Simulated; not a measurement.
**How many bands does the GW gap of BaZrS3 (Pnma) need?**

Wanted: a G0W0 gap for BaZrS3 (Pnma) that is converged in bands and cutoff, or an estimate of the limit.

Calculated with an electronic-structure code; G0W0 on PBE, plane waves, PAW.

## (1) The starting structure

Symmetry: Pnma, No. 62, orthorhombic system. Conventional cell: a = 7.054 Å, b = 9.974 Å, c = 7.061 Å, α = 90.00°, β = 90.00°, γ = 90.00°. Nearest to Ba lie 10 S at 3.14 to 3.96 Å. Zr has 6 S at 2.54 to 2.55 Å nearest. Nearest to S lie 2 Zr at 2.54 Å and 4 Ba at 3.14 to 3.96 Å. Nearest to S lie 2 Zr at 2.55 Å and 3 Ba at 3.15 to 3.44 Å. Farther neighbours and most contacts between anions are not listed.

Geometry: measured lattice cell, ions relaxed with PBE; the structure entry is the Materials Project's. The runs that relaxed it are not among those shown. Spin-orbit coupling is left out unless a step names it. The default PAW set here is soft_2. Its files were made with PBE.

## (2) 243 empty bands, screening to 36 eV

G0W0 replaces the xc potential by the self-energy, built once from these orbitals. Only a window of levels is corrected, while the sums run over the empty bands that the input names.

The input, input.yaml:

```yaml
crystal:
  lattice:
    - [7.054, 0.0, 0.0]
    - [0.0, 9.9736, 0.0]
    - [0.0, 0.0, 7.061]
  atoms:
    - { symbol: Ba, position: [0.0467139228, 0.25, 0.0083856206] }
    - { symbol: Ba, position: [0.4532860772, 0.75, 0.5083856206] }
    - { symbol: Ba, position: [0.5467139228, 0.25, 0.4916143794] }
    - { symbol: Ba, position: [0.9532860772, 0.75, 0.9916143794] }
    - { symbol: Zr, position: [0.0, 0.0, 0.5] }
    - { symbol: Zr, position: [0.5, 0.0, 0.0] }
    - { symbol: Zr, position: [0.5, 0.5, 0.0] }
    - { symbol: Zr, position: [0.0, 0.5, 0.5] }
    - { symbol: S, position: [0.9940911329, 0.25, 0.5669055681] }
    - { symbol: S, position: [0.5059088671, 0.75, 0.0669055681] }
    - { symbol: S, position: [0.4940911329, 0.25, 0.9330944319] }
    - { symbol: S, position: [0.0059088671, 0.75, 0.4330944319] }
    - { symbol: S, position: [0.2103586645, 0.9652862086, 0.7887166129] }
    - { symbol: S, position: [0.2896413355, 0.0347137914, 0.2887166129] }
    - { symbol: S, position: [0.7103586645, 0.5347137914, 0.7112833871] }
    - { symbol: S, position: [0.7896413355, 0.4652862086, 0.2112833871] }
    - { symbol: S, position: [0.7896413355, 0.0347137914, 0.2112833871] }
    - { symbol: S, position: [0.7103586645, 0.9652862086, 0.7112833871] }
    - { symbol: S, position: [0.2896413355, 0.4652862086, 0.2887166129] }
    - { symbol: S, position: [0.2103586645, 0.5347137914, 0.7887166129] }
kpoints:
  mp_grid: { grid: [2, 2, 2] }
hamiltonian:
  xc: pbe
scf:
  occupations: { method: fixed }
gw:
  n_empty_bands: 243
  ecut_chi: 36
  qp_bands: [v2, c2]
  qp_kpoints: band_edges
  screening: { model: contour_deformation }
```

Started as:

```bash
$ dft run input.yaml --threads 32 --pin off --max-ram 129024MiB --backend cuda --events-out ev --progress --plain --runs-dir out --devices 1 --max-vram 157GiB  # rebuilt from the run's record
```

Numbers of over 12 decimals in the logs are rounded to 6 here.

Log:

```text
GPUs: using 1 of 1 available (devices: 1).
Engine: dft, aarch64-unknown-linux-gnu
Pseudopotentials: kind: paw
Pseudopotential: Ba, paw, valence charge 10, recommended cutoff 420 eV (normal), Ba.paw
Pseudopotential: Zr, paw, valence charge 12, recommended cutoff 420 eV (normal), Zr.paw
Pseudopotential: S, paw, valence charge 6, recommended cutoff 420 eV (normal), S.paw
Functional definition: PBE
  parameter kappa = 0.804
  parameter beta = 0.066725
  exchange = pbe_x(kappa = kappa, mu = beta*pi^2/3)
  correlation = pbe_c(beta = beta)
device memory: the entry about to start is reckoned to put 12.1 GiB on a device that reports 182.5 GiB free (of which the cap on the GPU budget leaves the run 157.0 GiB)
GPU FFT provider: cuFFT
GPU libraries: cuBLAS 13.8.1, cuFFT 12.4.0, cuSOLVER 12.3.2
GPU matrix products: emulated (plane waves: as basis.precision tells), large ones in fixed point in workspaces of 1.00 GiB
Crystal: 20 atoms, lattice volume = 496.768 Å³
Basis set: ecut = 420 eV, 9753 PW (Γ)
Bands: 100, of which v1, the nominal top of the filled ones, is band 80 counted from 1 (79 counted from 0)
Symmetry: 8 space group operations
Space group: Pnma (ITA 62), of the structure as read, at distance tolerance 7.9e-5 Å
k-points: 8
Non-local potential: Ba, projectors of the file, l = 0: 3, l = 1: 2, l = 2: 2, l = 3: 2
Non-local potential: Zr, projectors of the file, l = 0: 3, l = 1: 2, l = 2: 2, l = 3: 2
Non-local potential: S, projectors of the file, l = 0: 2, l = 1: 2, l = 2: 2
PAW form: soft (Blöchl's): semilocal exchange-correlation on the pseudo side does not see the compensation charge
PAW one-centre angular grid: Ba, 194 points (default); XC on 64 Gauss nodes
PAW one-centre angular grid: Zr, 590 points (default); XC on 64 Gauss nodes
PAW one-centre angular grid: S, 110 points (default); XC on 64 Gauss nodes
Initial density: superposition of atomic densities (neutral atoms: chi_scale 0, normalization atom), corrected by the library's trained network
Initial wavefunctions: pseudopotential atomic-orbital guess
GPU buffer pool allocated for 165888 grid points (all kernels)
GPU transforms: local potential and band sums: pruned to the plane-wave sphere, on 48×72×48
Functional: x = pbe(κ = 0.804, μ = 0.219515), c = pbe(β = 0.066725)
SCF iter   1: F=—  HF=-51395.112713 eV  |F-HF|=—  |Δ(HF+E_count)|=         —  Δρ=1.26e-3  dr2=4.10e-3  ethr=1.77e-3  ⟨swp⟩=4.9  Hψ=2934  notcnv=0  defer=124
preconditioner: auto → Resta (q_TF=auto, 2.259 Å⁻¹)  ε∞=5.1  [insulator: Δε(μ)=0.977 eV  Ē_g=9.048 eV  n_scr=98 (ndim 8)  ℏωp=18.3 eV  f_vac=0.000  ε∞_Penn≈5.1]
SCF iter   2: F=—  HF=-51395.114663 eV  |F-HF|=—  |Δ(HF+E_count)|=   1.95e-3  Δρ=6.94e-4  dr2=1.26e-3  ethr=2.56e-6  ⟨swp⟩=2.6  Hψ=1610  notcnv=0  defer=142
SCF iter   3: F=—  HF=-51395.116078 eV  |F-HF|=—  |Δ(HF+E_count)|=   1.42e-3  Δρ=1.62e-4  dr2=1.10e-4  ethr=7.88e-7  ⟨swp⟩=2.0  Hψ=1198  notcnv=0  defer=140
SCF iter   4: F=—  HF=-51395.116149 eV  |F-HF|=—  |Δ(HF+E_count)|=   7.04e-5  Δρ=4.45e-5  dr2=1.24e-5  ethr=6.87e-8  ⟨swp⟩=2.0  Hψ=1335  notcnv=0  defer=112
SCF iter   5: F=—  HF=-51395.116154 eV  |F-HF|=—  |Δ(HF+E_count)|=   5.39e-6  Δρ=1.86e-5  dr2=2.35e-6  ethr=7.72e-9  ⟨swp⟩=2.1  Hψ=1277  notcnv=0  defer=103
SCF iter   6: F=-51395.116155 eV  HF=-51395.116155 eV  |F-HF|=8.29e-8  |Δ(HF+E_count)|=   8.86e-7  Δρ=3.84e-6  dr2=9.04e-8  ethr=6.25e-11  ⟨swp⟩=13.5  Hψ=4285  notcnv=0
SCF 1 converged in 6 iterations: F = -51395.116155 eV  dr2 = 9.04e-8
  greatest PAW one-centre occupation: 0.995 electrons in one spin orbital (limit 2), on the Zr atom at site 7 (counted from 0), in its partial waves of l = 0
device memory: the entry about to start is reckoned to put 14.6 GiB (of the 15.3 GiB reckoned in all, the device holds 0.7 GiB already) on a device that reports 181.8 GiB free (of which the cap on the GPU budget leaves the run 156.3 GiB)
NSCF: frozen V_eff on 8 k-points
the band table was solved once the SCF had ended and its energy, with any forces and stress, was formed, with the checks that follow a solve (3108 applications of the Hamiltonian). They found nothing against the state; the energy, forces and stress were not computed again (output.eigenvalues in the input reference)
device memory: the entry about to start is reckoned to put 14.1 GiB on a device that reports 182.5 GiB free (of which the cap on the GPU budget leaves the run 157.0 GiB)
NSCF: frozen V_eff on 8 k-points
G₀W₀ screening: q 1/8
[... further progress lines ...]
SCF converged after 6 iterations
Free energy (F): -51395.116155 eV
Harris-Foulkes:  -51395.116155 eV  (|F-HF|=8.29e-8)
Internal energy: -51395.116155 eV  (E = F + TS)
E sigma→0 (E₀):  -51395.116155 eV
Fermi energy:    7.472871 eV
--- Per-component energies (eV) ---
  E_band       = -744.716645
  E_kinetic    = 3298.990472
  E_local      = -6051.988898  (includes V_loc(G=0)·N_el)
  E_nonlocal   = 876.860855
  E_hartree    = 2011.417940
  E_xc         = -2497.566324
  E_vxc        = -2372.459968  (∫ρ·V_xc dr)
  E_paw        = -39919.435820  (= ΣΔE_a)
  E_vpaw       = -518.959549  (= ΣTr[D̂ρ^β])
  E_aug_tail   = 0.000109  (compensation charges beyond the density's cutoff)
  E_ewald      = -9113.394489
  E_smearing   = -0.000000  (= −TS)
  E_closure    = 0.000000  (closes the sum)
  Σ components = -51395.116155   (vs F -51395.116155, Δ=0.00e0)
--- Band table (eV; the first three rows and the last of 8) ---
[... rows of the band table ...]
--- G₀W₀: contour deformation, 6 samples at zero and on the imaginary axis and 1 off it, 8 q-points, 243 empty bands' worth ---
  eigenvalues of the whole cell's RPA ε∞ on this k-mesh (on a slab, of 1 + 4πα/V) = 11.6750, 12.7575, 14.8276; static W/v taken at q = 0 is 0.074692
  bands read: the sum over 323 bands ends inside a degenerate multiplet in 7 slots, whose members it reads at an even weight; the widest, k=6: bands 321 to 324 (counted from 1) at 3/4 each
  gw.qp_kpoints: band_edges: 8 of 8 stored k-points solved, in 1 pass; an edge of the gap read off the rows below is read off those points alone
  `?` marks the rows in doubt; gw_qp.tsv's column doubts and the gw_qp event give each row's grounds
    ik  band        ε_KS         Σx   Σc(E_QP)       V_xc       Z   E_QP_lin       E_QP  E_QP is
     0    79      7.4117   -18.1632     2.6636   -15.7082  0.7391     7.6191     7.6202  root
     0    80      7.4729   -18.2916     2.7522   -15.7441  0.7370     7.6764     7.6776  root
     0    81      8.4470    -9.5662    -3.8600   -14.3638  0.7521     9.4591     9.3846  root ?
     0    82      8.5037   -10.0372    -3.7117   -14.6801  0.7478     9.5055     9.4348  root
     1    79      7.1696   -17.6055     2.8037   -14.9277  0.7266     7.2949     7.2955  root
     1    80      7.1696   -17.6055     2.8037   -14.9277  0.7266     7.2949     7.2955  root
     1    81      9.5095   -10.4590    -3.9770   -15.4776  0.7360    10.5892    10.5512  root
     1    82      9.5095   -10.4590    -3.9770   -15.4776  0.7360    10.5892    10.5512  root
     2    79      7.2304   -18.1090     2.7926   -15.4956  0.7324     7.4086     7.4096  root
     2    80      7.2304   -18.1090     2.7926   -15.4956  0.7324     7.4086     7.4096  root
     2    81      8.6042    -9.6049    -4.0770   -14.6935  0.7447     9.6522     9.6158  root ?
     2    82      8.6042    -9.6049    -4.0770   -14.6935  0.7447     9.6522     9.6158  root ?
     3    79      7.1701   -17.5665     2.7700   -14.9291  0.7279     7.3020     7.3026  root
     3    80      7.1701   -17.5665     2.7700   -14.9291  0.7279     7.3020     7.3026  root
     3    81      9.7748    -9.5278    -4.2847   -14.7581  0.7360    10.8113    10.7204  root ?
     3    82      9.7748    -9.5278    -4.2847   -14.7581  0.7360    10.8113    10.7204  root ?
     4    79      7.1779   -17.6639     2.8207   -14.9743  0.7269     7.3085     7.3091  root
     4    80      7.1779   -17.6639     2.8207   -14.9743  0.7269     7.3085     7.3091  root
     4    81      9.4483   -10.4393    -3.8764   -15.3377  0.7373    10.5070    10.4702  root
     4    82      9.4483   -10.4393    -3.8764   -15.3377  0.7373    10.5070    10.4702  root
     5    79      7.3530   -17.6073     2.7717   -14.9928  0.7291     7.5096     7.5103  root
     5    80      7.3530   -17.6073     2.7717   -14.9928  0.7291     7.5096     7.5103  root
     5    81      8.5464    -9.7936    -3.9030   -14.7180  0.7488     9.5978     9.5678  root
     5    82      8.5464    -9.7936    -3.9030   -14.7180  0.7488     9.5978     9.5678  root
     6    79      7.0691   -17.5668     2.8512   -14.8328  0.7250     7.1858     7.1862  root
     6    80      7.0691   -17.5668     2.8512   -14.8328  0.7250     7.1858     7.1862  root
     6    81      9.8149    -9.8498    -4.3145   -15.2015  0.7325    10.8916    10.8521  root
     6    82      9.8149    -9.8498    -4.3145   -15.2015  0.7325    10.8916    10.8521  root
     7    79      7.0596   -17.4520     2.8126   -14.7556  0.7253     7.1754     7.1759  root
     7    80      7.0596   -17.4520     2.8126   -14.7556  0.7253     7.1754     7.1759  root
     7    81      9.5789   -10.6114    -4.0119   -15.6799  0.7361    10.6770    10.6355  root
     7    82      9.5789   -10.6114    -4.0119   -15.6799  0.7361    10.6770    10.6355  root
```

Wall time 5.9 s (1 × NVIDIA GB200 with 32 threads of Arm Neoverse V2, shared host); peak memory 2.1 GiB; 16 s of CPU time.

Numbers from this step:

```
bands summed                                 : 323
RPA ε∞ on this mesh (eigenvalues)            : 11.68, 12.76, 14.83
plane waves in the screening matrix          : 229
q-points in the mesh                         : 8
G0W0 gap on the mesh                         : 1.707 eV
k of the valence top                         : 0, 0, 0
k of the conduction bottom                   : 0, 0, 0
starting gap on the mesh                     : 0.9741 eV
Z at the valence top                         : 0.7370
Z at the conduction bottom                   : 0.7521
least direct G0W0 gap on the computed points : 1.707 eV
```

The gap on the mesh goes from 0.97 eV to 1.71 eV, a correction of +0.73 eV. The program marks an edge row as in doubt. Between the two edge states, bare exchange in place of the xc potential would open the gap by 7.35 eV, and correlation takes back 6.61 eV.

## (3) 689 empty bands, screening to 72 eV

Another rung: the empty bands reach about as high as the screening cutoff, so the two stay in balance.

input.yaml: that of step 2 with these lines changed.

```diff
@@ -33,4 +33,4 @@
 gw:
-  n_empty_bands: 243
-  ecut_chi: 36
+  n_empty_bands: 689
+  ecut_chi: 72
   qp_bands: [v2, c2]
```

Log:

```text
GPUs: using 1 of 1 available (devices: 1).
[...]
GPU FFT provider: cuFFT
GPU libraries: cuBLAS 13.8.1, cuFFT 12.4.0, cuSOLVER 12.3.2
[...]
Crystal: 20 atoms, lattice volume = 496.768 Å³
Basis set: ecut = 420 eV, 9753 PW (Γ)
Bands: 100, of which v1, the nominal top of the filled ones, is band 80 counted from 1 (79 counted from 0)
Symmetry: 8 space group operations
[...]
k-points: 8
[...]
GPU buffer pool allocated for 165888 grid points (all kernels)
[...]
SCF iter   1: F=—  HF=-51395.112713 eV  |F-HF|=—  |Δ(HF+E_count)|=         —  Δρ=1.26e-3  dr2=4.10e-3  ethr=1.77e-3  ⟨swp⟩=4.9  Hψ=2934  notcnv=0  defer=124
[...]
SCF iter   6: F=-51395.116155 eV  HF=-51395.116155 eV  |F-HF|=8.29e-8  |Δ(HF+E_count)|=   8.86e-7  Δρ=3.84e-6  dr2=9.04e-8  ethr=6.25e-11  ⟨swp⟩=13.5  Hψ=4285  notcnv=0
SCF 1 converged in 6 iterations: F = -51395.116155 eV  dr2 = 9.04e-8
[...]
NSCF: frozen V_eff on 8 k-points
[...]
G₀W₀ screening: q 1/8
[... further progress lines ...]
SCF converged after 6 iterations
Free energy (F): -51395.116155 eV
[...]
Internal energy: -51395.116155 eV  (E = F + TS)
E sigma→0 (E₀):  -51395.116155 eV
Fermi energy:    7.472871 eV
[...]
--- Band table (eV; the first three rows and the last of 8) ---
[... rows of the band table ...]
[...]
0    79      7.4117   -18.1632     2.2684   -15.7082  0.7289     7.2240     7.2250  root
     0    80      7.4729   -18.2916     2.3542   -15.7441  0.7270     7.2784     7.2796  root
     0    81      8.4470    -9.5662    -4.2586   -14.3638  0.7447     8.9958     8.9860  root
     0    82      8.5037   -10.0372    -4.1169   -14.6801  0.7400     9.0391     9.0297  root
     1    79      7.1696   -17.6055     2.4468   -14.9277  0.7165     6.9367     6.9386  root
     1    80      7.1696   -17.6055     2.4468   -14.9277  0.7165     6.9367     6.9386  root
     1    81      9.5095   -10.4590    -4.4481   -15.4776  0.7262    10.0941    10.0801  root
     1    82      9.5095   -10.4590    -4.4481   -15.4776  0.7262    10.0941    10.0801  root
[...]
7    79      7.0596   -17.4520     2.4621   -14.7556  0.7151     6.8233     6.8254  root
     7    80      7.0596   -17.4520     2.4621   -14.7556  0.7151     6.8233     6.8254  root
     7    81      9.5789   -10.6114    -4.4877   -15.6799  0.7255    10.1757    10.1598  root
     7    82      9.5789   -10.6114    -4.4877   -15.6799  0.7255    10.1757    10.1598  root
```

Wall time 10 s (1 × NVIDIA GB200 with 32 threads); peak memory 3.3 GiB.

This step gave:

- bands summed: 769
- RPA ε∞ on this mesh (eigenvalues): 11.59, 12.67, 14.73
- plane waves in the screening matrix: 673
- q-points in the mesh: 8
- G0W0 gap on the mesh: 1.706 eV
- k of the valence top: 0, 0, 0
- k of the conduction bottom: 0, 0, 0
- starting gap on the mesh: 0.9741 eV
- Z at the valence top: 0.7270
- Z at the conduction bottom: 0.7447
- least direct G0W0 gap on the computed points: 1.706 eV

Against the run with 2×2×2 mesh, 243 empty bands, screening to 36 eV, the gap moves by −0.001 eV.

## (4) 1482 empty bands, screening to 120 eV

input.yaml: that of step 3 with these lines changed.

```diff
@@ -33,4 +33,4 @@
 gw:
-  n_empty_bands: 689
-  ecut_chi: 72
+  n_empty_bands: 1482
+  ecut_chi: 120.0
   qp_bands: [v2, c2]
```

Log:

```text
GPUs: using 1 of 1 available (devices: 1).
[...]
GPU FFT provider: cuFFT
GPU libraries: cuBLAS 13.8.1, cuFFT 12.4.0, cuSOLVER 12.3.2
[...]
Crystal: 20 atoms, lattice volume = 496.768 Å³
Basis set: ecut = 420 eV, 9753 PW (Γ)
Bands: 100, of which v1, the nominal top of the filled ones, is band 80 counted from 1 (79 counted from 0)
Symmetry: 8 space group operations
[...]
k-points: 8
[...]
1    82      9.5095   -10.4590    -4.6525   -15.4776  0.7230     9.8809     9.8756  root
[...]
7    79      7.0596   -17.4520     2.2352   -14.7556  0.7114     6.5896     6.5984  root
     7    80      7.0596   -17.4520     2.2352   -14.7556  0.7114     6.5896     6.5984  root
     7    81      9.5789   -10.6114    -4.6955   -15.6799  0.7222     9.9584     9.9520  root
     7    82      9.5789   -10.6114    -4.6955   -15.6799  0.7222     9.9584     9.9520  root
[key lines of the parts left out:]
SCF converged after 6 iterations
Free energy (F): -51395.116155 eV
Fermi energy:    7.472871 eV
```

It took 24 s on 1 × NVIDIA GB200 with 32 threads; peak memory 6.7 GiB.

This step gave:

```
bands summed                                 : 1562
RPA ε∞ on this mesh (eigenvalues)            : 11.57, 12.65, 14.72
plane waves in the screening matrix          : 1465
G0W0 gap on the mesh                         : 1.793 eV
k of the valence top                         : 0, 0, 0
k of the conduction bottom                   : 0, 0, 0
starting gap on the mesh                     : 0.9741 eV
least direct G0W0 gap on the computed points : 1.793 eV
```

Against the run with 2×2×2 mesh, 689 empty bands, screening to 72 eV, the gap moves by +0.09 eV.

[end of part 1 of 2]

[Paths, hosts, dates, memory and timing lines, banners, echoed tables and standing remarks are left out of the program output.]

[Logs are printed without paths, hosts, clocks, repeated set-up lines and the standing remarks that a program may print on its own settings, such as how far it seeks lower states.]

[Runs of the session that timed out or met a known fault of the program may be left out.]

[Cells called generated may have been cut or substituted from an entry of the Crystallography Open Database or the Materials Project.]

[Hosts, paths, dates, database ids (printed as entryN), source tags and the programs' standing remarks are cut or masked in the printed files.]
